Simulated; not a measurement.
# Starting-point dependence of the GW gap of CaTiO3 (Perovskite)

How much of the starting functional survives in the G0W0 gap of CaTiO3 (Perovskite)?

Program: an electronic-structure code. Level of theory: G0W0 on several functionals, plane waves, PAW. Results are calculated unless marked as measured.

Most raw output is cut from this account.

In doubt: masses and optical values from hybrid runs of this build are listed as unsure (steps 3, 4), which bears on the screening that GW takes from such a start.

**1. The starting structure**

The structure is orthorhombic, space group Pnma (No. 62). The conventional cell has a = 5.440 Å, b = 7.639 Å, c = 5.380 Å, α = 90.00°, β = 90.00°, γ = 90.00°. Nearest to Ca lie 10 O at 2.36 to 3.05 Å. Nearest to Ti lie 6 O at 1.95 to 1.96 Å. Nearest to O lie 2 Ti at 1.95 Å and 4 Ca at 2.36 to 3.05 Å. O has 2 Ti at 1.96 Å and 3 Ca at 2.38 to 2.66 Å nearest. Farther neighbours and most contacts between anions are not listed.

The cell and positions come from the Crystallography Open Database and are kept as given unless a step says otherwise. The default PAW set here is soft_2. Its files were made with PBE.

**2. G0W0 on LDA**

Now the one-shot GW correction: screening in the RPA, then the self-energy of the levels asked for.

This step: G0W0 on LDA, plane waves, PAW.

input.yaml

```yaml
crystal:
  lattice:
    - [5.44, 0.0, 0.0]
    - [0.0, 7.639, 0.0]
    - [0.0, 0.0, 5.38]
  atoms:
    - { symbol: Ca, position: [0.0356, 0.25, 0.00648] }
    - { symbol: Ca, position: [0.9644, 0.75, 0.99352] }
    - { symbol: Ca, position: [0.4644, 0.75, 0.50648] }
    - { symbol: Ca, position: [0.5356, 0.25, 0.49352] }
    - { symbol: Ti, position: [0.5, 0.0, 0.0] }
    - { symbol: Ti, position: [0.5, 0.5, 0.0] }
    - { symbol: Ti, position: [0.0, 0.0, 0.5] }
    - { symbol: Ti, position: [0.0, 0.5, 0.5] }
    - { symbol: O, position: [0.9839, 0.25, 0.5711] }
    - { symbol: O, position: [0.0161, 0.75, 0.4289] }
    - { symbol: O, position: [0.5161, 0.75, 0.0711] }
    - { symbol: O, position: [0.4839, 0.25, 0.9289] }
    - { symbol: O, position: [0.2888, 0.0373, 0.2897] }
    - { symbol: O, position: [0.7112, 0.5373, 0.7103] }
    - { symbol: O, position: [0.2112, 0.9627, 0.7897] }
    - { symbol: O, position: [0.7888, 0.4627, 0.2103] }
    - { symbol: O, position: [0.7112, 0.9627, 0.7103] }
    - { symbol: O, position: [0.2888, 0.4627, 0.2897] }
    - { symbol: O, position: [0.7888, 0.0373, 0.2103] }
    - { symbol: O, position: [0.2112, 0.5373, 0.7897] }
kpoints:
  mp_grid: { grid: [4, 2, 4] }
hamiltonian:
  xc: lda
scf:
  occupations: { method: fixed }
gw:
  n_empty_bands: 433
  ecut_chi: 90
  qp_bands: [v4, c4]
  qp_kpoints: band_edges
  screening: { model: contour_deformation }
```

The run is started by

```
$ dft run input.yaml --threads 8 --pin off --max-ram 55296MiB --backend cuda --events-out ev --progress --plain --runs-dir out --devices 1 --max-vram 24GiB
```

The job ended after 20 s (1 × NVIDIA H100 80GB HBM3 with 8 threads of AMD EPYC 7R13 (Zen 3), shared host; peak memory 2.5 GiB).

This step gave:

```yaml
bands_summed: 513
rpa_eps_infinity_on_this_mesh_eigenvalues: 6.289, 6.400, 6.546
plane_waves_in_the_screening_matrix: 427
q_points_in_the_mesh: 32
g0w0_gap_on_the_mesh: 4.039 eV
k_of_the_valence_top: 0, 0, 0
k_of_the_conduction_bottom: 0, 0, 0
starting_gap_on_the_mesh: 2.334 eV
z_at_the_valence_top: 0.7308
z_at_the_conduction_bottom: 0.7371
least_direct_g0w0_gap_on_the_computed_points: 4.039 eV
```

The gap on the mesh goes from 2.33 eV to 4.04 eV, a correction of +1.71 eV. Between the two edge states, bare exchange in place of the xc potential would open the gap by 12.59 eV, and correlation takes back 10.90 eV.

**3. G0W0 on HSE06**

The same correction from a different start measures what one shot leaves open.

This step: G0W0 on HSE06, plane waves, PAW.

input.yaml, as its differences from that of step 2:

```diff
@@ -29,3 +29,3 @@
 hamiltonian:
-  xc: lda
+  xc: hse06
 scf:
```

Run time: 73 s. Hardware: 1 × NVIDIA H100 80GB HBM3 with 8 threads; peak memory 3.8 GiB.

This step gave:

```yaml
bands_summed: 513
rpa_eps_infinity_on_this_mesh_eigenvalues: 4.405, 4.432, 4.512
plane_waves_in_the_screening_matrix: 427
q_points_in_the_mesh: 32
g0w0_gap_on_the_mesh: 4.365 eV
k_of_the_valence_top: 0, 0, 0
k_of_the_conduction_bottom: 0, 0, 0
starting_gap_on_the_mesh: 3.914 eV
z_at_the_valence_top: 0.7753
z_at_the_conduction_bottom: 0.7783
least_direct_g0w0_gap_on_the_computed_points: 4.365 eV
```

Against the run with 4×2×4 mesh, 433 empty bands, screening to 90 eV on LDA, the gap moves by +0.33 eV, while the start moved by +1.58 eV.

**4. G0W0 on PBE0**

This step: G0W0 on PBE0, plane waves, PAW.

input.yaml, as its differences from that of step 3:

```diff
@@ -29,3 +29,3 @@
 hamiltonian:
-  xc: hse06
+  xc: pbe0
 scf:
```

Run time: 74 s. Hardware: 1 × NVIDIA H100 80GB HBM3 with 8 threads; peak memory 3.8 GiB.

This step gave:

| Item | Value |
| --- | --- |
| bands summed | 513 |
| RPA ε∞ on this mesh (eigenvalues) | 4.105, 4.124, 4.188 |
| plane waves in the screening matrix | 427 |
| G0W0 gap on the mesh | 4.629 eV |
| k of the valence top | 0, 0, 0 |
| k of the conduction bottom | 0, 0, 0 |
| starting gap on the mesh | 4.646 eV |
| least direct G0W0 gap on the computed points | 4.629 eV |

Against the run with 4×2×4 mesh, 433 empty bands, screening to 90 eV on HSE06, the gap moves by +0.26 eV, while the start moved by +0.73 eV.

**5. Side by side**

All on the 4×2×4 mesh with 433 empty bands and screening to 90 eV. Times are wall times on 1 × NVIDIA H100 80GB HBM3 with 8 threads of AMD EPYC 7R13 (Zen 3), shared host, good to a factor of about two.

```
start  starting gap (eV)  shift (eV)  G0W0 gap (eV)  RPA ε∞ (harmonic mean)  Z (valence, conduction)  time
  LDA               2.33       +1.71           4.04                    6.41               0.73, 0.74  20 s
HSE06               3.91       +0.45           4.37                    4.45               0.78, 0.78  73 s
 PBE0               4.65       −0.02           4.63                    4.14               0.79, 0.79  74 s
```

The parts of the quasiparticle energy at the two band edges (eV; QP = start + Σx + Σc − Vxc):

```
  run               edge  start      Σx     Σc     Vxc     Z     QP
  LDA        valence top   8.67  -26.20   4.62  -21.57  0.73   8.66
  LDA  conduction bottom  11.01  -13.23  -6.28  -21.20  0.74  12.70
HSE06        valence top   8.03  -26.32   4.29  -22.49  0.78   8.49
HSE06  conduction bottom  11.94  -12.46  -5.81  -19.18  0.78  12.85
 PBE0        valence top   7.65  -26.33   4.16  -22.88  0.79   8.36
 PBE0  conduction bottom  12.30  -12.44  -5.66  -18.79  0.79  12.99
```

For a hybrid start, Vxc holds its share of exact exchange.

**6. Outcome**

- G0W0@LDA: 4.04 eV (start 2.33 eV)
- G0W0@HSE06: 4.37 eV (start 3.91 eV)
- G0W0@PBE0: 4.63 eV (start 4.65 eV)
- known limits: not at the basis limit; coarse k mesh

**Reading.** The starting gaps span 2.31 eV and the G0W0 gaps 0.59 eV. Between LDA and PBE0, 0.59 eV of the 2.31 eV survives, 26 %. PBE0 screens less than LDA (ε∞ 4.14 against 6.41). Of the 0.59 eV by which its G0W0 gap is higher, the correlation part gives +1.08 eV, and exchange with the one-particle terms, which follow the orbitals, −0.49 eV. The smallest correction, −0.02 eV, is on PBE0, the start nearest to reproducing itself. Bands and cutoff are finite, so the gap is not at the basis limit. The miss can reach some tenths of an eV and take either sign; the mesh is an error of its own. The 4×2×4 mesh is coarse for this cell (its supercell is 15 Å along the shortest edge). The RPA ε∞ on it, from the LDA start, is 6.29, 6.40 and 6.55; such meshes misread the long-range screening, most where the gap is narrow. The program warns that the mesh is coarse for exact exchange, which bears on the hybrid start's gap.

[Paths, hosts, dates, memory and timing lines, banners, echoed tables and standing remarks are left out of the program output.]

[Logs are printed without paths, hosts, clocks, repeated set-up lines and the standing remarks that a program may print on its own settings, such as how far it seeks lower states.]

[Runs of the session that timed out or met a known fault of the program may be left out.]

[Cells called generated may have been cut or substituted from an entry of the Crystallography Open Database or the Materials Project.]

[Hosts, paths, dates, database ids (printed as entryN), source tags and the programs' standing remarks are cut or masked in the printed files.]
